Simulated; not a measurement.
# The substitutional impurity Ca_Ce in Cs2CeCl6 (P-3m1) at charge 0, part 2 of 2

Wanted: the geometry of Ca_Ce at charge 0 in Cs2CeCl6 (P-3m1), and the states that it brings. We take a cell of 54 host atoms with 1 Ce taken out and 1 Ca put in.

Plane-wave PAW DFT, PBEsol+U (5 eV) and PBE0; relaxation and single points of a defect supercell.

So far. Step 3 (Levels and charges at this geometry): Under PBEsol+U (5 eV) at one point at (¼, ¼, ¼), the highest filled state is spin down, spread over 3 of 54 atoms, and the lowest empty one, 0.66 eV above it, is spin down, spread over 3 of 54 atoms.

In doubt: a part-filled 4f shell, where there is one, can sit in one of many states, so energies may not be the lowest and differences between runs may mislead; derivatives with an open 4f shell can jump between states, which bears on forces and vibrations; a hybrid run on one k-point (step 4), which bears on gaps, levels and energies; where a d or f shell is part filled, a hybrid can land on a higher state (step 4), so the values of those runs are not to be relied on.

## (4) Levels and charges at this geometry, PBE0

Exact exchange opens the gap and lessens the self-interaction that spreads bound carriers; this run is a single point, since a relaxation would cost many times more. This run also reports how far each state near the gap is spread, and the spin density at the nuclei.

The sampling is now the zone centre alone.

The input, q0_M2.hyb/input.yaml:

```yaml
crystal:
  checkpoint: "../q0_M2.relax_smeared.run"
  host: checkpoint
basis:
  ecutwfc: 420
  xc_grid: 2
hamiltonian:
  xc: pbe0
  pseudopotentials: { kind: paw, paw: { folder: soft_1 } }
kpoints:
  mp_grid: { grid: [1, 1, 1] }
magnetization:
  spin_polarized: true
  initial_magnetization: 2
  spin_locking: { lock_magnetization: hard }
scf:
  occupations: { method: fermi_dirac, width: 0.01 }
  max_iter: 100
output:
  forces: true
  charged_corrections:
    epsilon: [3.27, 3.27, 3.08]
    static_epsilon: [9.02, 9.02, 7.33]
    defect_position: [0.333333, 0.666667, 0.5]
  eigenvalues: true
  eigenstates: { localisation: true }
  populations: true
  efg: {}
  write_density: true
  write_potential: true
  volumetric_format: npy
checkpoint:
  write: "../q0_M2.hyb.run"
  compress: false
  write_wavefunctions: false
  write_every: 100000
```

The run is started by

```
$ dft run input.yaml --threads 8 --pin off --max-ram 17899MiB --backend cpu --events-out ev --progress --plain --runs-dir out
```

The job ended after 5.4 min (8 threads of Arm Neoverse V2, shared host; peak memory 4.8 GiB; 40 min of CPU time).

Under PBE0 at the zone centre alone the largest force component on this structure is 0.15 eV/Å, so it isn't at rest in these settings.

Under PBE0 at the zone centre alone, the highest filled state is spin down, spread over 3 of 54 atoms, and the lowest empty one, 2.84 eV above it, is spin down, spread over 3 of 54 atoms.

The largest moments in the atoms' spheres: Cl53 0.43, Cl14 0.43, Cl46 0.41, Cl11 0.41, Ca35 0.00, Cl43 0.00 μB.

Contact couplings A = (2/3) μ0 ge μB gN μN ρs / (2S h), for each element's most abundant magnetic isotope:

```
atom  isotope  distance from the centre (Å)  contact spin density (e/Å³)  A (MHz)
Cl46     35Cl                          2.62                        0.940     30.5
Cl11     35Cl                          2.61                        0.936     30.4
Cl14     35Cl                          2.47                        0.845     27.4
Cl53     35Cl                          2.46                        0.840     27.3
 Cs3    133Cs                          6.19                       0.0594      2.6
```

Spin density in the ac plane at fractional y = 0.667, through the centre, with atoms of Cs and Ce and Cl and Ca within 0.45 Å of it.

Values in e/Å³, 13 rows by 16 columns, each cell a mean:
```
0.00 0.00 0.00 0.00 0.00 0.00 0.00 0.00 0.00 0.00 0.00 0.00 0.00 0.00 0.00 0.00
0.00 0.00 0.00 0.00 0.00 0.00 0.00 0.00 0.00 0.00 0.00 0.00 0.00 0.00 0.00 0.00
0.00 0.00 0.00 0.00 0.00 0.00 0.00 0.00 0.00 0.00 0.00 0.00 0.00 0.00 0.00 0.00
0.00 0.00 0.00 0.00 0.00 0.00 0.00 0.00 0.01 0.00 0.00 0.00 0.00 0.00 0.00 0.00
0.00 0.00 0.00 0.00 0.00 0.00 0.00 0.03 0.11 0.03 0.00 0.00 0.00 0.00 0.00 0.00
0.00 0.00 0.00 0.00 0.00 0.00 0.00 0.01 0.09 0.02 0.00 0.00 0.00 0.00 0.00 0.00
0.00 0.00 0.00 0.00 0.00 0.00 0.00 0.01 0.01 0.00 0.00 0.00 0.00 0.00 0.00 0.00
0.00 0.00 0.00 0.00 0.00 0.00 0.00 0.00 0.00 0.00 0.00 0.00 0.00 0.00 0.00 0.00
0.00 0.00 0.00 0.00 0.00 0.00 0.00 0.00 0.00 0.00 0.00 0.00 0.00 0.00 0.00 0.00
0.00 0.00 0.00 0.00 0.00 0.00 0.00 0.00 0.00 0.00 0.00 0.00 0.00 0.00 0.00 0.00
0.00 0.00 0.00 0.00 0.00 0.00 0.00 0.00 0.00 0.00 0.00 0.00 0.00 0.00 0.00 0.00
0.00 0.00 0.00 0.00 0.00 0.00 0.00 0.00 0.00 0.00 0.00 0.00 0.00 0.00 0.00 0.00
0.00 0.00 0.00 0.00 0.00 0.00 0.00 0.00 0.00 0.00 0.00 0.00 0.00 0.00 0.00 0.00
```
Columns run along a (12.9 Å), rows up along c (12.0 Å). Atoms in or near the plane, at fractional coordinates: Cs at (0.01, 0.13), Cs at (0.68, 0.36), Ce at (0.34, 0.00), Cl at (0.15, 0.38), Cl at (0.50, 0.12), Cs at (0.01, 0.62), Cs at (0.67, 0.87), Ca at (0.32, 0.50), Cl at (0.17, 0.88).

## (5) Summary of results

```json
{
  "charge": "0",
  "total moment": "2.00 μB, locked in the input",
  "energy gained in the first finished relaxation of this state as set up": "0.71 eV, from the randomly displaced start",
  "largest displacement from the ideal sites (PBEsol+U (5 eV))": "0.86 Å",
  "neighbours of Ca35 (PBEsol+U (5 eV))": "Cl 2.57, Cl 2.57, Cl 2.68, Cl 2.68, Cl 2.73, Cl 2.73 Å",
  "move of Ca35 off its site": "0.38 Å",
  "highest filled state at the first k-point (PBEsol+U (5 eV), one point at (¼, ¼, ¼))": "spin down, spread over 3 of 54 atoms",
  "lowest empty state at the first k-point (PBEsol+U (5 eV), one point at (¼, ¼, ¼))": "0.66 eV above it, spin down, spread over 3 of 54 atoms",
  "largest moment in an atom's sphere (PBEsol+U (5 eV), one point at (¼, ¼, ¼))": "0.41 μB on Cl53, 2.5 Å from the centre; 3 others come within a tenth of that",
  "largest contact hyperfine coupling (PBEsol+U (5 eV), one point at (¼, ¼, ¼))": "25 MHz (35Cl, Cl46)",
  "highest filled state at the first k-point (PBE0, zone centre alone)": "spin down, spread over 3 of 54 atoms",
  "lowest empty state at the first k-point (PBE0, zone centre alone)": "2.84 eV above it, spin down, spread over 3 of 54 atoms",
  "largest moment in an atom's sphere (PBE0, zone centre alone)": "0.43 μB on Cl53, 2.5 Å from the centre; 3 others come within a tenth of that",
  "largest contact hyperfine coupling (PBE0, zone centre alone)": "31 MHz (35Cl, Cl46)"
}
```

What this shows: At charge 0 the cell relaxes by 0.71 eV from its start (a figure that depends in part on that start) in its first finished relaxation; after the last one (PBEsol+U (5 eV)) atoms stand up to 0.86 Å from the ideal sites; at the first k-point (PBEsol+U (5 eV), one point at (¼, ¼, ¼)) the highest filled state is spread over 3 of 54 atoms and the lowest empty one lies 0.66 eV above it. The energy fell by 0.709 eV from the randomly displaced start; against the sites as typed, Cl14 ends farthest off, by 0.86 Å, once the mean shift is taken out. Fixed occupations did not converge here, and a width of 0.01 eV did. What this leaves open (PBEsol+U (5 eV) results): one k-point off the zone centre stands for the whole zone; gap and trapping depend on the U chosen (Ce f 5.0 eV); spin–orbit coupling, which can matter with heavy atoms, is left out.

[Logs are printed without paths, hosts, clocks, repeated set-up lines and the standing remarks that a program may print on its own settings, such as how far it seeks lower states.]

[Hosts, paths, dates, database ids (printed as entryN), source tags and the programs' standing remarks are cut or masked in the printed files.]

[A defect's name tells the site on which it was built; relaxed atoms can leave that site.]

[For some hosts the program warned that the k-mesh of the response run may be too coarse for force constants and the static dielectric constant; such warnings are not shown here.]
